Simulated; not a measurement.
# Charge state +1 of V_K in KZnF3 (Pm-3m), part 2 of 2

Wanted: the geometry of V_K at charge +1 in KZnF3 (Pm-3m), and the states that it brings. We take a cell of 40 host atoms with 1 K taken out.

Plane-wave PAW DFT, PBEsol; relaxation and single points of a defect supercell at fixed charge in a uniform background.

So far: The structure; Geometry, PBEsol.

## (3) Levels and charges at this geometry

Level of this step: plane-wave PAW DFT, PBEsol; single point of a charged defect supercell on the structure relaxed with PBEsol.

The relaxed structure is kept and the sampling changed to a 2×2×2 shifted mesh. This run also reports how far each state near the gap is spread, and the spin density at the nuclei.

The sampling is now a 2×2×2 shifted mesh.

Contents of qp1_M2.point/input.yaml:

```yaml
crystal:
  checkpoint: "../qp1_M2.relax_smeared.run"
  host: checkpoint
total_charge: 1
basis:
  ecutwfc: 420
  xc_grid: 2
hamiltonian:
  xc: pbesol
kpoints:
  mp_grid: { grid: [2, 2, 2], shift: [0.5, 0.5, 0.5] }
magnetization:
  spin_polarized: true
  initial_magnetization: 2
  spin_locking: { lock_magnetization: hard }
scf:
  occupations: { method: fermi_dirac, width: 0.01 }
  max_iter: 60
output:
  forces: true
  eigenvalues: true
  charged_corrections:
    epsilon: 2.43
    static_epsilon: 9.94
    defect_position: [0.5, 0.5, 0.5]
  eigenstates: { localisation: true }
  populations: true
  efg: {}
checkpoint:
  read: "../qp1_M2.relax_smeared.run"
  write: "../qp1_M2.point.run"
  compress: false
  write_wavefunctions: false
  write_every: 100000
```

On the command line:

```bash
$ dft run input.yaml --threads 2 --pin off --max-ram 3768MiB --backend cpu --events-out ev --progress --plain --runs-dir out
```

Numbers of over 12 decimals in the logs are rounded to 6 here.

The log of the run:

```text
[...]
crystal.checkpoint: the structure is that of <dir>, a `relax` run, at its step 4: its result, under pbesol at a charge of 1 e; 39 atoms read, 0 with a starting moment; crystal.structure_sha256 for this input is
[...]
Crystal: 39 atoms, lattice volume = 532.195 Å³
Basis set: ecut = 420 eV, 10395 PW (Γ), exchange–correlation on 120×120×120 points (8 copies of the dense FFT grid, shifted against one another)
Bands: 203, of which v1, the nominal top of the filled ones, is band 163 counted from 1 (162 counted from 0)
Symmetry: 1 space group operations
[...]
k-points: 4 of 8 (time reversal used)
[...]
Stability of the state it starts from, as read at its close in the collinear treatment: not read negative (Ritz values of 1 − χ₀K, real part plus size of imaginary part, from 1.1 to 1.2, by its mixing steps under no symmetry); [...]
Starting moments: Σ|m| = 2 μB on 39 of 39 sites; this step starts from the density that it was given
[...]
SCF iter  21: F=-56102.293850 eV  HF=-56102.293850 eV  |F-HF|=7.07e-9  |Δ(HF+E_count)|=   2.79e-9  Δρ=7.47e-7 (↑4.07e-7 ↓7.47e-7)  dr2=1.08e-8  dr2_m=6.26e-10  M=2.000 μB ∫|m|=2.164 μB  ethr=7.69e-12  ⟨swp⟩=2.0  Hψ=2968  notcnv=0
SCF 1 converged in 21 iterations: F = -56102.293850 eV  dr2 = 1.08e-8
[...]
SCF converged after 21 iterations
[...]
Magnetization: 2.0000 μB (164.0000 up, 162.0000 down)
Absolute magnetization: 2.1671 μB (∫|ρ↑−ρ↓|, with the PAW one-centre terms)
[...]
Per-site moments (μB) at R_I (Å): [(-0.000581703, 1.178072), (0.091877, 0.827022), (0.055651, 0.842938), [... 36 left out ...]
Free energy (F): -56102.293850 eV
[...]
Internal energy: -56102.271183 eV  (E = F + TS)
E sigma→0 (E₀):  -56102.282517 eV
Entropy (-TS):   -0.022667 eV (-0.581 meV/atom)
Fermi energy:    2.744391 (↑ 5.240469, ↓ 2.744391) eV
[...]
--- Forces (eV/Å), atoms counted from 1 ---
  atom   1  K      0.00402394    -0.00251629    -0.00375559
  atom   2  Zn     0.03071396     0.02279950     0.01928940
  [... 7 atoms left out ...]
  atom  10  F     -0.01945324    -0.01762748     0.00079385
  [... 3 atoms left out ...]
  atom  14  F     -0.02178749    -0.00581429    -0.01975122
  [... 5 atoms left out ...]
  atom  20  F     -0.01710341     0.02072708    -0.00795787
  [... 2 atoms left out ...]
  atom  23  F      0.00694949    -0.02116846    -0.01706662
  [... 4 atoms left out ...]
  atom  28  F     -0.00215770    -0.01776075     0.01628151
  [... 1 atom left out ...]
  atom  30  F      0.02087030    -0.02034633     0.00957191
  [... 2 atoms left out ...]
  atom  33  F     -0.00137609     0.01946384    -0.01807630
  atom  34  F      0.02198138     0.00477025    -0.02009574
  [... 3 atoms left out ...]
  atom  38  F      0.01615986    -0.00078571     0.02094233
  atom  39  F      0.02101800     0.01872092    -0.00161949
  max |Σ_I F_I| component: 6.68e-6 eV/Å
--- PAW observables at the nuclei: V_zz in 10²¹ V/m², potentials from the cell's mean, atoms counted from 1 ---
  [... 18 lines on atoms farther from the defect left out ...]
  atom  10  F  V_zz =   +14.444463   η = 0.0814   by run symmetry: allowed
            electrostatic potential = -736.222087 V   contact ρ = 3109.685230 e/Å³   contact ρ_s (e/Å³): all electrons +0.022128, valence +0.124277
  [... 6 lines on atoms farther from the defect left out ...]
  atom  14  F  V_zz =   +14.443760   η = 0.0813   by run symmetry: allowed
[...]
atom  20  F  V_zz =   +14.451194   η = 0.0813   by run symmetry: allowed
[...]
atom  23  F  V_zz =   +14.438985   η = 0.0811   by run symmetry: allowed
[...]
atom  28  F  V_zz =   +14.433803   η = 0.0811   by run symmetry: allowed
[...]
atom  30  F  V_zz =   +14.435309   η = 0.0814   by run symmetry: allowed
[...]
atom  33  F  V_zz =   +14.428850   η = 0.0812   by run symmetry: allowed
[...]
atom  34  F  V_zz =   +14.438605   η = 0.0815   by run symmetry: allowed
[...]
atom  38  F  V_zz =   +14.438019   η = 0.0812   by run symmetry: allowed
[...]
atom  39  F  V_zz =   +14.440474   η = 0.0812   by run symmetry: allowed
[...]
--- Charged-cell corrections in eV (Makov–Payne, q = +1.000 e, ε = 2.430 of the electrons, 9.940 with the ions) ---
[...]
E_corr1          = +1.037362  (monopole, q²α_M/2εL)
  F Makov-Payne    = n/a  (the rows are of the electrons' constant alone; dft place-levels tells what screens the charge)
[...]
--- Band table (eV; the first three rows and the last of 8) ---
[...]
[... further k-points left out ...]
--- Löwdin populations: 39 sites ---
  site symbol       q [e]    m [muB]
     0      K      8.1940    -0.0012
     1     Zn     10.3686     0.0777
  [... 7 atoms left out ...]
     9      F      7.6764     0.0575
  [... 3 atoms left out ...]
    13      F      7.6764     0.0574
  [... 5 atoms left out ...]
    19      F      7.6763     0.0576
  [... 2 atoms left out ...]
    22      F      7.6764     0.0575
  [... 4 atoms left out ...]
    27      F      7.6765     0.0573
  [... 1 atom left out ...]
    29      F      7.6765     0.0573
  [... 2 atoms left out ...]
    32      F      7.6766     0.0572
    33      F      7.6766     0.0573
  [... 3 atoms left out ...]
    37      F      7.6765     0.0574
    38      F      7.6765     0.0574
  spilling = 0.004538 (of n_electrons = 326.000000)
```

Run time: 3.1 min. Hardware: 2 threads of Arm Neoverse V2, shared host; peak memory 1.7 GiB.

In the SCF lines HF is the Harris–Foulkes energy and dr2 the Hartree energy of the density residual, in eV; the loop may stop once dr2 is under the threshold and the program's other checks hold. Hψ counts applications of the Hamiltonian.

Under PBEsol at a 2×2×2 shifted mesh the largest force component on this structure is 0.03 eV/Å.

From eigenstates.tsv, first k-point; energies on the run's zero. The participation number counts the atoms that a state is spread over, of 39; bands count from 0.

```csv
spin,band,energy (eV),occupation,participation,largest share on,share
down,156,1.979,1.00,26.3,F24,0.07
down,157,1.980,1.00,26.3,F13,0.07
down,158,2.000,1.00,25.2,F23,0.05
down,159,2.720,0.92,28.6,Zn32,0.05
down,160,2.720,0.92,28.6,Zn22,0.05
down,161,2.736,0.69,18.6,Zn17,0.06
down,162,2.756,0.24,21.7,Zn2,0.07
down,163,2.756,0.23,21.6,Zn36,0.07
down,164,7.928,0.00,29.4,Zn2,0.05
down,165,9.525,0.00,19.7,Zn27,0.11
down,166,9.527,0.00,20.0,Zn17,0.12
up,158,1.867,1.00,23.1,F19,0.07
up,159,2.533,1.00,29.0,Zn17,0.05
up,160,2.534,1.00,29.0,Zn7,0.05
up,161,2.551,1.00,18.8,Zn22,0.06
up,162,2.570,1.00,23.4,Zn2,0.07
up,163,2.570,1.00,23.4,Zn36,0.07
up,164,7.903,0.00,29.3,Zn2,0.05
up,165,9.477,0.00,19.4,Zn27,0.12
up,166,9.479,0.00,19.7,Zn17,0.12
up,167,9.511,0.00,17.7,Zn2,0.14
up,168,10.596,0.00,19.2,Zn36,0.12
```

Löwdin populations of the atoms near the centre, and their excess over far atoms of the same element, which can also hold differences between inequivalent host sites (the log counts sites from 0):

```csv
atom,distance from the centre (Å),electrons,excess
F30,2.94,7.677,0.001
F34,2.94,7.677,0.001
F23,2.94,7.676,0.001
F10,2.94,7.676,0.001
F14,2.94,7.676,0.001
F28,2.94,7.676,0.001
F38,2.95,7.676,0.001
F39,2.95,7.676,0.001
```

The largest moments in the atoms' spheres: Zn36 0.09, Zn17 0.09, Zn7 0.09, Zn2 0.09, Zn22 0.09, Zn12 0.09 μB.

Contact couplings A = (2/3) μ0 ge μB gN μN ρs / (2S h), for each element's most abundant magnetic isotope:

```csv
atom,isotope,distance from the centre (Å),contact spin density (e/Å³),A (MHz)
Zn17,67Zn,3.48,-0.556,-11.5
Zn7,67Zn,3.47,-0.555,-11.5
Zn36,67Zn,3.48,-0.555,-11.5
Zn2,67Zn,3.47,-0.554,-11.5
Zn12,67Zn,3.47,-0.554,-11.5
Zn27,67Zn,3.47,-0.554,-11.5
Zn22,67Zn,3.47,-0.553,-11.5
Zn32,67Zn,3.47,-0.553,-11.5
F37,19F,2.95,0.0222,6.9
F10,19F,2.94,0.0221,6.9
```

From the caveats of place-levels on the PBEsol run of this state at a 2×2×2 shifted mesh, each cut to its opening words:

- charge +1 (2 μB): how wide its charge is, is not read beside other atoms or cores, and a band state would take no correction
- charge +1 (2 μB): a band-filling correction moves a carrier to the host's band edge, which changes its energy by -1.057 eV

## (4) Results

```json
{
 "charge": "+1",
 "total moment": "2.00 μB, locked in the input",
 "energy gained in the first finished relaxation of this state as set up": "0.57 eV, from the randomly displaced start",
 "largest displacement from the ideal sites": "0.08 Å",
 "atoms nearest to the centre": "F 2.94, F 2.94, F 2.94, F 2.94, F 2.94, F 2.94, F 2.95, F 2.95, F 2.95, F 2.95, F 2.95, F 2.95 Å",
 "states at the filling edge": "filled in part",
 "largest moment in an atom's sphere": "0.09 μB on Zn36; 7 others come within a tenth of that"
}
```

In words: At charge +1 the cell relaxes by 0.57 eV from its start (a figure that depends in part on that start) in its first finished relaxation; after the last one (PBEsol) atoms stand up to 0.08 Å from the ideal sites. place-levels (PBEsol) holds charge +1 at 2 μB (lowest) and 0 μB (0.07 eV over the lowest), and puts (+1/0) at 0.00 eV (with band filling) above the valence top, with a gap of 3.71 eV. The energy fell by 0.573 eV from the randomly displaced start; against the sites as typed, F19 ends farthest off, by 0.08 Å, once the mean shift is taken out. Under PBEsol at a 2×2×2 shifted mesh, some levels at the filling edge are filled in part, under a smearing of 0.01 eV. Under PBEsol at a 2×2×2 shifted mesh, the place-levels run that reads this state adds a band-filling term of -1.06 eV, which it does where it finds carriers beyond a band edge of the host. Under PBEsol the spin or a carrier reads as spread out; as far as it is, those hyperfine couplings shrink as the cell grows and aren't those of a centre alone. Fixed occupations did not converge here, and a width of 0.01 eV did. Keep in mind: the images are only 8.1 Å apart; PBEsol makes the gap too small and tends to spread out bound carriers.

[Logs are printed without paths, hosts, clocks, repeated set-up lines and the standing remarks that a program may print on its own settings, such as how far it seeks lower states.]

[Hosts, paths, dates, database ids (printed as entryN), source tags and the programs' standing remarks are cut or masked in the printed files.]

[A defect's name tells the site on which it was built; relaxed atoms can leave that site.]

[For some hosts the program warned that the k-mesh of the response run may be too coarse for force constants and the static dielectric constant; such warnings are not shown here.]
